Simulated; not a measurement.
# Angle-resolved view of the (100) face of bcc W (8-atom slab), part 3 of 3

How far below the vacuum do the levels of the (100) face of bcc W (8-atom slab) lie, and where along the normal do they sit? Spin–orbit coupling is left out of the bands unless a step names it.

What experiments report for this system:
- Band energy, second peak, energy below Fermi level (Ref. 1): 0.78 eV (field emission energy spectroscopy; clean tungsten facet, earlier experiment; literature value; field emission peak position, energy given as positive below Fermi level). Quoted in “Surface States and Resonances in Field Emission from Low Index Facets of Clean Tungsten”, 2001, arxiv:cond-mat/0105500.

DFT, PBEsol, plane-wave PAW, scalar-relativistic; PAW set soft_1.

So far, work function, upper face (eV): step 2 (relaxation) 4.20; step 3 (layer-resolved bands, DOS and potential) 4.20.

## (4) Z+1 stand-in on atom 1

System of this step: ReW31. The cell holds 32 atoms: 1 Re and 31 W. Cell: a = 6.329 Å, b = 6.329 Å, c = 27.076 Å, α = 90.0°, β = 90.0°, γ = 90.0°. It derives from W. Regions: L1, 4 atoms (1 Re and 3 W); L2, 4 atoms (4 W); L3, 4 atoms (4 W); mid, 8 atoms (8 W); rest, 12 atoms (12 W). Vacuum lies along c.

An atom with a screened core hole acts much like the next element, so total energies with that element on different sites give core-level shifts. The cell is repeated 2×2×1 to part the stand-in from its images.

The input, input.yaml:

```yaml
crystal:
  lattice:
    - [6.32938, 0.0, 0.0]
    - [0.0, 6.32938, 0.0]
    - [0.0, 0.0, 27.076415]
  atoms:
    - { symbol: Re, position: [0.5, 0.5, 0.6971505597] }
    - { symbol: W, position: [0.5, 1.0, 0.6971505597] }
    - { symbol: W, position: [1.0, 0.5, 0.6971505597] }
    - { symbol: W, position: [1.0, 1.0, 0.6971505597] }
    - { symbol: W, position: [0.25, 0.25, 0.6460425915] }
    - { symbol: W, position: [0.25, 0.75, 0.6460425915] }
    - { symbol: W, position: [0.75, 0.25, 0.6460425915] }
    - { symbol: W, position: [0.75, 0.75, 0.6460425915] }
    - { symbol: W, position: [0.5, 0.5, 0.5864234367] }
    - { symbol: W, position: [0.5, 1.0, 0.5864234367] }
    - { symbol: W, position: [1.0, 0.5, 0.5864234367] }
    - { symbol: W, position: [1.0, 1.0, 0.5864234367] }
    - { symbol: W, position: [0.25, 0.25, 0.529219987] }
    - { symbol: W, position: [0.25, 0.75, 0.529219987] }
    - { symbol: W, position: [0.75, 0.25, 0.529219987] }
    - { symbol: W, position: [0.75, 0.75, 0.529219987] }
    - { symbol: W, position: [0.5, 0.5, 0.470780013] }
    - { symbol: W, position: [0.5, 1.0, 0.470780013] }
    - { symbol: W, position: [1.0, 0.5, 0.470780013] }
    - { symbol: W, position: [1.0, 1.0, 0.470780013] }
    - { symbol: W, position: [0.25, 0.25, 0.4135765633] }
    - { symbol: W, position: [0.25, 0.75, 0.4135765633] }
    - { symbol: W, position: [0.75, 0.25, 0.4135765633] }
    - { symbol: W, position: [0.75, 0.75, 0.4135765633] }
    - { symbol: W, position: [0.5, 0.5, 0.3539574085] }
    - { symbol: W, position: [0.5, 1.0, 0.3539574085] }
    - { symbol: W, position: [1.0, 0.5, 0.3539574085] }
    - { symbol: W, position: [1.0, 1.0, 0.3539574085] }
    - { symbol: W, position: [0.25, 0.25, 0.3028494403] }
    - { symbol: W, position: [0.25, 0.75, 0.3028494403] }
    - { symbol: W, position: [0.75, 0.25, 0.3028494403] }
    - { symbol: W, position: [0.75, 0.75, 0.3028494403] }
kpoints:
  mp_grid: { grid: [6, 6, 1] }
scf:
  occupations: { method: fermi_dirac, width: 0.05 }
  n_extra_bands: 10
hamiltonian:
  xc: pbesol
  pseudopotentials: { kind: paw, paw: { folder: soft_1 }, xc_functional: pbe }
output:
  forces: true
  write_potential: true
  volumetric_format: []
efield:
  axis: 3
  dipole_correction: true
```

On the command line:

```
$ dft run input.yaml --threads 4 --pin off --max-ram 14336MiB --backend cpu --events-out ev --progress --plain --runs-dir out
```

Numbers of over 12 decimals in the logs are rounded to 6 here.

What it wrote:

```text
[...]
Crystal: 32 atoms, lattice volume = 1084.710 Å³
Basis set: ecut = 420 eV, 21263 PW (Γ), exchange–correlation on 90×90×384 points (8 copies of the dense FFT grid, shifted against one another)
Bands: 235, of which v1, the nominal top of the filled ones, is band 225 counted from 1 (224 counted from 0)
Symmetry: 8 space group operations
[...]
k-points: 10 of 36
[...]
SCF iter   1: F=—  HF=-328720.694591 eV  |F-HF|=—  |Δ(HF+E_count)|=         —  Δρ=5.10e-2  dr2=1.96e2  ethr=3.10e-3  p=-0.000 e·Å  D=-4.58e-8 V/Å  ΔV_dip=0.00 eV  dr2_dipole=2.39e-3  V_vac-E_F(+/−)=7.45/7.45 eV  ⟨swp⟩=9.4  Hψ=12412  notcnv=0
efield: sawtooth ramp at fractional position 0.9500 (placed from the atoms, in the widest stretch of the axis that holds none; the zero of the levels goes with the place), width 0.1000; the density the first Hamiltonian is built on has a dipole p = -0.000 e·Å; the dipole correction subtracts the counter field D = -4.58e-8 V/Å, which shifts the + side's vacuum level by +0.00 eV against the − side's; the planar-averaged density in the ramp window peaks in size at 6.0e-7 e/Å³
[...]
SCF iter   2: F=—  HF=-328712.319923 eV  |F-HF|=—  |Δ(HF+E_count)|=    8.37e0  Δρ=3.81e-2  dr2=1.56e2  ethr=3.10e-3  p=0.239 e·Å  D=3.98e-2 V/Å  ΔV_dip=-1.08 eV  dr2_dipole=2.01e1  V_vac-E_F(+/−)=1.83/2.91 eV  ⟨swp⟩=7.5  Hψ=8232  notcnv=0
[...]
SCF iter  11: F=-328702.050317 eV  HF=-328702.050316 eV  |F-HF|=8.08e-8  |Δ(HF+E_count)|=   4.96e-7  Δρ=1.61e-6  dr2=3.21e-8  ethr=2.23e-11  p=-0.000 e·Å  D=-7.72e-5 V/Å  ΔV_dip=0.00 eV  dr2_dipole=9.45e-10  V_vac-E_F(+/−)=4.20/4.20 eV  ⟨swp⟩=22.7  Hψ=23924  notcnv=0
SCF 1 converged in 11 iterations: F = -328702.050317 eV  dr2 = 3.21e-8
[...]
SCF converged after 11 iterations
Free energy (F): -328702.050317 eV
[...]
Internal energy: -328701.845596 eV  (E = F + TS)
E sigma→0 (E₀):  -328701.947956 eV
Entropy (-TS):   -0.204721 eV (-6.398 meV/atom)
Fermi energy:    8.163817 eV
Dipole field:    D = -0.000095 V/Å  (p = -0.000569 e·Å, saw-weighted, corrected)
Work function:   Φ+ = 4.2007 eV   Φ− = 4.1982 eV
Levels:          The Fermi level and band energies are counted from a zero that moves with the ramp; work functions are not
[...]
--- Forces (eV/Å), atoms counted from 1 ---
  atom   1  Re     0.00000000     0.00000000    -0.91356314
  atom   2  W      0.00000000     0.00000000     0.13602135
  atom   3  W      0.00000000     0.00000000     0.13602135
  atom   4  W      0.00000000     0.00000000    -0.17486538
  atom   5  W      0.07692784     0.07692784     0.22526485
  atom   6  W      0.07692784    -0.07692784     0.22526485
  atom   7  W     -0.07692784     0.07692784     0.22526485
  atom   8  W     -0.07692784    -0.07692784     0.22526485
  atom   9  W      0.00000000     0.00000000    -0.06974413
  atom  10  W     -0.00000000     0.00000000    -0.02445878
  atom  11  W      0.00000000     0.00000000    -0.02445878
  atom  12  W      0.00000000     0.00000000    -0.23510407
  atom  13  W      0.01629157     0.01629157     0.13322821
  atom  14  W      0.01629157    -0.01629157     0.13322821
  atom  15  W     -0.01629157     0.01629157     0.13322821
  atom  16  W     -0.01629157    -0.01629157     0.13322821
  atom  17  W     -0.00000000     0.00000000    -0.02524640
  atom  18  W      0.00000000     0.00000000    -0.08255385
  atom  19  W      0.00000000     0.00000000    -0.08255385
  atom  20  W      0.00000000     0.00000000    -0.14230420
  atom  21  W      0.00034364     0.00034364     0.03811029
  atom  22  W      0.00034364    -0.00034364     0.03811029
  atom  23  W     -0.00034364     0.00034364     0.03811029
  atom  24  W     -0.00034364    -0.00034364     0.03811029
  atom  25  W     -0.00000000     0.00000000     0.02299079
  atom  26  W     -0.00000000     0.00000000     0.03878558
  atom  27  W     -0.00000000     0.00000000     0.03878558
  atom  28  W      0.00000000     0.00000000     0.05542772
  atom  29  W      0.01219890     0.01219890    -0.05988584
  atom  30  W      0.01219890    -0.01219890    -0.05988584
  atom  31  W     -0.01219890     0.01219890    -0.05988584
  atom  32  W     -0.01219890    -0.01219890    -0.05988584
  max |Σ_I F_I| component: 4.98e-5 eV/Å
--- Band table (eV; the first three rows and the last of 10) ---
  k-point 0: bands = [... 221 lower, 8.0431, 8.0704, 8.0704, 8.1425, 8.3991, 8.3991, 8.5665, 8.5783, ... 6 higher]
  k-point 1: bands = [... 221 lower, 8.0056, 8.1624, 8.2285, 8.3262, 8.3422, 8.4320, 8.4386, 8.4807, ... 6 higher]
  k-point 2: bands = [... 221 lower, 8.1942, 8.2308, 8.2355, 8.2911, 8.3413, 8.3503, 8.3970, 8.4342, ... 6 higher]
  k-point 9: bands = [... 221 lower, 7.8018, 7.8018, 7.9875, 7.9937, 7.9940, 7.9940, 7.9949, 8.3891, ... 6 higher]
```

Elapsed: 4.2 min, on 4 threads of Intel Xeon at 2.50GHz (Skylake/Cascade Lake), shared host; peak memory 5.6 GiB.

This step gave:

| Quantity | Value |
| --- | --- |
| free energy | -328702.0503 eV |
| energy at zero smearing | -328701.9480 eV |
| smearing term TS | 0.2047 eV |
| Fermi energy | 8.164 eV |
| symmetry operations | 8 |

## (5) Z+1 stand-in on atom 5

System of this step: ReW31. The cell holds 32 atoms: 31 W and 1 Re. Its edges and angles: a = 6.329 Å, b = 6.329 Å, c = 27.076 Å, α = 90.0°, β = 90.0°, γ = 90.0°. It derives from W. Regions: L1, 4 atoms (4 W); L2, 4 atoms (1 Re and 3 W); L3, 4 atoms (4 W); mid, 8 atoms (8 W); rest, 12 atoms (12 W). Vacuum lies along c.

The same swap on atom 5.

Edit input.yaml of step 4 so:

```diff
@@ -6,3 +6,3 @@
   atoms:
-    - { symbol: Re, position: [0.5, 0.5, 0.6971505597] }
+    - { symbol: W, position: [0.5, 0.5, 0.6971505597] }
     - { symbol: W, position: [0.5, 1.0, 0.6971505597] }
@@ -10,3 +10,3 @@
     - { symbol: W, position: [1.0, 1.0, 0.6971505597] }
-    - { symbol: W, position: [0.25, 0.25, 0.6460425915] }
+    - { symbol: Re, position: [0.25, 0.25, 0.6460425915] }
     - { symbol: W, position: [0.25, 0.75, 0.6460425915] }
```

What it wrote:

```text
[...]
Crystal: 32 atoms, lattice volume = 1084.710 Å³
Basis set: ecut = 420 eV, 21263 PW (Γ), exchange–correlation on 90×90×384 points (8 copies of the dense FFT grid, shifted against one another)
Bands: 235, of which v1, the nominal top of the filled ones, is band 225 counted from 1 (224 counted from 0)
Symmetry: 8 space group operations
[...]
k-point 0: bands = [... 221 lower, 8.0482, 8.0613, 8.0613, 8.1303, 8.4319, 8.4319, 8.5067, 8.5389, ... 6 higher]
  k-point 1: bands = [... 221 lower, 8.0234, 8.1541, 8.2431, 8.3091, 8.3245, 8.3787, 8.4413, 8.4687, ... 6 higher]
  k-point 2: bands = [... 221 lower, 8.2243, 8.2302, 8.2577, 8.3182, 8.3590, 8.3678, 8.4002, 8.4102, ... 6 higher]
  k-point 9: bands = [... 221 lower, 7.9368, 7.9621, 7.9649, 8.0119, 8.0119, 8.0121, 8.0123, 8.4006, ... 6 higher]
[key lines of the parts left out:]
SCF converged after 11 iterations
Free energy (F): -328701.798320 eV
Fermi energy:    8.182006 eV
Dipole field:    D = 0.000001 V/Å  (p = 0.000007 e·Å, saw-weighted, corrected)
Work function:   Φ+ = 4.2007 eV   Φ− = 4.2008 eV
```

Run time: 4.1 min. Hardware: 4 threads; peak memory 5.6 GiB.

This step gave:

```
free energy             : -328701.7983 eV
energy at zero smearing : -328701.6957 eV
smearing term TS        : 0.2051 eV
Fermi energy            : 8.182 eV
```

## (6) Z+1 stand-in on atom 9

System of this step: ReW31. The cell holds 32 atoms: 31 W and 1 Re. Its edges and angles: a = 6.329 Å, b = 6.329 Å, c = 27.076 Å, α = 90.0°, β = 90.0°, γ = 90.0°. It derives from W. Regions: L1, 4 atoms (4 W); L2, 4 atoms (4 W); L3, 4 atoms (1 Re and 3 W); mid, 8 atoms (8 W); rest, 12 atoms (12 W). Vacuum lies along c.

The same swap on atom 9.

Edit input.yaml of step 5 so:

```diff
@@ -10,3 +10,3 @@
     - { symbol: W, position: [1.0, 1.0, 0.6971505597] }
-    - { symbol: Re, position: [0.25, 0.25, 0.6460425915] }
+    - { symbol: W, position: [0.25, 0.25, 0.6460425915] }
     - { symbol: W, position: [0.25, 0.75, 0.6460425915] }
@@ -14,3 +14,3 @@
     - { symbol: W, position: [0.75, 0.75, 0.6460425915] }
-    - { symbol: W, position: [0.5, 0.5, 0.5864234367] }
+    - { symbol: Re, position: [0.5, 0.5, 0.5864234367] }
     - { symbol: W, position: [0.5, 1.0, 0.5864234367] }
```

What it wrote:

```text
[...]
Crystal: 32 atoms, lattice volume = 1084.710 Å³
Basis set: ecut = 420 eV, 21263 PW (Γ), exchange–correlation on 90×90×384 points (8 copies of the dense FFT grid, shifted against one another)
Bands: 235, of which v1, the nominal top of the filled ones, is band 225 counted from 1 (224 counted from 0)
Symmetry: 8 space group operations
[...]
k-point 0: bands = [... 221 lower, 8.0407, 8.0691, 8.0691, 8.1870, 8.4257, 8.4257, 8.5270, 8.5628, ... 6 higher]
  k-point 1: bands = [... 221 lower, 8.0191, 8.1934, 8.2509, 8.3046, 8.3249, 8.4294, 8.4337, 8.4791, ... 6 higher]
  k-point 2: bands = [... 221 lower, 8.1661, 8.2693, 8.3114, 8.3199, 8.3582, 8.3688, 8.4025, 8.4526, ... 6 higher]
  k-point 9: bands = [... 221 lower, 8.0125, 8.0129, 8.0129, 8.0142, 8.0142, 8.0144, 8.0201, 8.4186, ... 6 higher]
[key lines of the parts left out:]
SCF converged after 11 iterations
Free energy (F): -328701.692653 eV
Fermi energy:    8.181846 eV
Dipole field:    D = 0.000019 V/Å  (p = 0.000114 e·Å, saw-weighted, corrected)
Work function:   Φ+ = 4.1874 eV   Φ− = 4.1880 eV
```

Wall time 4.2 min (4 threads); peak memory 5.6 GiB; 15 min of CPU time.

This step gave:

```
free energy             : -328701.6927 eV
energy at zero smearing : -328701.5858 eV
smearing term TS        : 0.2137 eV
```

## (7) Z+1 stand-in on atom 13

System of this step: ReW31. The cell holds 32 atoms: 31 W and 1 Re. Its edges and angles: a = 6.329 Å, b = 6.329 Å, c = 27.076 Å, α = 90.0°, β = 90.0°, γ = 90.0°. It derives from W. Regions: L1, 4 atoms (4 W); L2, 4 atoms (4 W); L3, 4 atoms (4 W); mid, 8 atoms (1 Re and 7 W); rest, 12 atoms (12 W). Vacuum lies along c.

The same swap on atom 13.

Edit input.yaml of step 6 so:

```diff
@@ -14,3 +14,3 @@
     - { symbol: W, position: [0.75, 0.75, 0.6460425915] }
-    - { symbol: Re, position: [0.5, 0.5, 0.5864234367] }
+    - { symbol: W, position: [0.5, 0.5, 0.5864234367] }
     - { symbol: W, position: [0.5, 1.0, 0.5864234367] }
@@ -18,3 +18,3 @@
     - { symbol: W, position: [1.0, 1.0, 0.5864234367] }
-    - { symbol: W, position: [0.25, 0.25, 0.529219987] }
+    - { symbol: Re, position: [0.25, 0.25, 0.529219987] }
     - { symbol: W, position: [0.25, 0.75, 0.529219987] }
```

What it wrote:

```text
[...]
Crystal: 32 atoms, lattice volume = 1084.710 Å³
Basis set: ecut = 420 eV, 21263 PW (Γ), exchange–correlation on 90×90×384 points (8 copies of the dense FFT grid, shifted against one another)
Bands: 235, of which v1, the nominal top of the filled ones, is band 225 counted from 1 (224 counted from 0)
Symmetry: 8 space group operations
[...]
k-point 0: bands = [... 221 lower, 8.0203, 8.0510, 8.0510, 8.1137, 8.4263, 8.4263, 8.5251, 8.5251, ... 6 higher]
  k-point 1: bands = [... 221 lower, 8.0080, 8.1867, 8.2600, 8.3058, 8.3289, 8.4123, 8.4204, 8.4326, ... 6 higher]
  k-point 2: bands = [... 221 lower, 8.2092, 8.2399, 8.3349, 8.3543, 8.3645, 8.3734, 8.3975, 8.4172, ... 6 higher]
  k-point 9: bands = [... 221 lower, 8.0069, 8.0077, 8.0104, 8.0219, 8.0228, 8.0228, 8.0243, 8.4418, ... 6 higher]
[key lines of the parts left out:]
SCF converged after 11 iterations
Free energy (F): -328701.718764 eV
Fermi energy:    8.191962 eV
Dipole field:    D = 0.000391 V/Å  (p = 0.002342 e·Å, saw-weighted, corrected)
Work function:   Φ+ = 4.1803 eV   Φ− = 4.1909 eV
```

It took 3.9 min on 4 threads; peak memory 5.6 GiB; 15 min of CPU time.

Numbers from this step:

```yaml
free_energy: -328701.7188 eV
energy_at_zero_smearing: -328701.6150 eV
smearing_term_ts: 0.2075 eV
fermi_energy: 8.192 eV
```

## (8) Shifts from the Z+1 runs

An atom with a screened core hole acts like the next element, so the difference of two such total energies is the shift between the two sites; positive is more bound. Shifts count from the last listed atom of each element.

```csv
atom,region,replaced by,shell meant,free energy (eV),shift (eV)
W1,layer 1,Re,4f,-328702.050,-0.33
W5,layer 2,Re,4f,-328701.798,-0.08
W9,layer 3,Re,4f,-328701.693,+0.03
W13,middle,Re,4f,-328701.719,+0.00
```

The stand-in's nearest image is 6.3 Å away. The method gives no absolute levels and the same shift for every shell of an atom.

## (9) What came out

| Property | Result |
| --- | --- |
| work function | 4.20 eV |
| states held at the top | -0.22 eV at Γ (49 % on each face); -0.23 eV at Γ (49 % on each face) |
| W 5d centre of the filled part above −10 eV, from the plotted curve, middle | -3.01 eV |
| W 5d centre of the filled part above −10 eV, from the plotted curve, layer 1 | -2.02 eV |
| W 5d centre of the filled part above −10 eV, from the plotted curve, layer 3 | -3.05 eV |
| W core shifts among the listed atoms, from the last listed one | -0.33 to +0.03 eV |

In words: The Fermi level of the (100) face of bcc W (8-atom slab) lies 4.20 eV below the vacuum. 2 levels of weight over 0.3 between −3.0 and 1.3 eV at the labelled points keep to the outer layers (over 36 % in the top region, under 6 % in the middle), as surface states do (in so thin a slab a quantum-well level with a node in the middle can look the same); of these the nearest to the zero is at -0.22 eV (Γ). Core shifts by the Z+1 route: W -0.33 to +0.03 eV. Among the sites run, the most bound W 4f level is that of W9 (layer 3), bonded to 14 W; the least bound, 0.36 eV shallower, that of W1 (layer 1), bonded to 9 W. At 21.2 eV the valence spectrum has its highest listed peaks within 10.7 eV at 0.4 eV (W 5d), 2.1 eV (W 5d), 2.9 eV (W 5d), 3.0 eV (W 5d) and 4.2 eV (W 5d). At 1486.7 eV the valence spectrum has its highest listed peaks within 10.7 eV at 0.4 eV (W 5d), 2.1 eV (W 5d), 3.1 eV (W 5d) and 4.2 eV (W 5d). The shell named is the one with most of the intensity, cross sections included, not always the one with most states there. In the main run, from 1486.7 eV towards hard X-rays the W 6s share grows by 10 points, as its cross section falls more slowly with photon energy than those of the shells it gains on. No difference from the measured values is worked out, since they weren't matched one to one with these outputs. Small or evenly spaced maxima in the DOS and spectra can be ripples of the k-mesh or the slab's few quantum-well levels. Spin–orbit coupling is left out, which matters for the heavy atoms here. The slab's own atoms span 10.7 Å, so bulk bands appear as a few quantum-well levels, and states of the two faces can mix.

[Logs are printed without paths, hosts, clocks, repeated set-up lines and the standing remarks that a program may print on its own settings, such as how far it seeks lower states.]

[Hosts, paths, dates, database ids (printed as entryN), source tags and the programs' standing remarks are cut or masked in the printed files.]

[Maps of the electrostatic potential energy from the program leave out the sawtooth potential of an applied field or a dipole correction, so their vacuum need not be flat; work functions include it.]
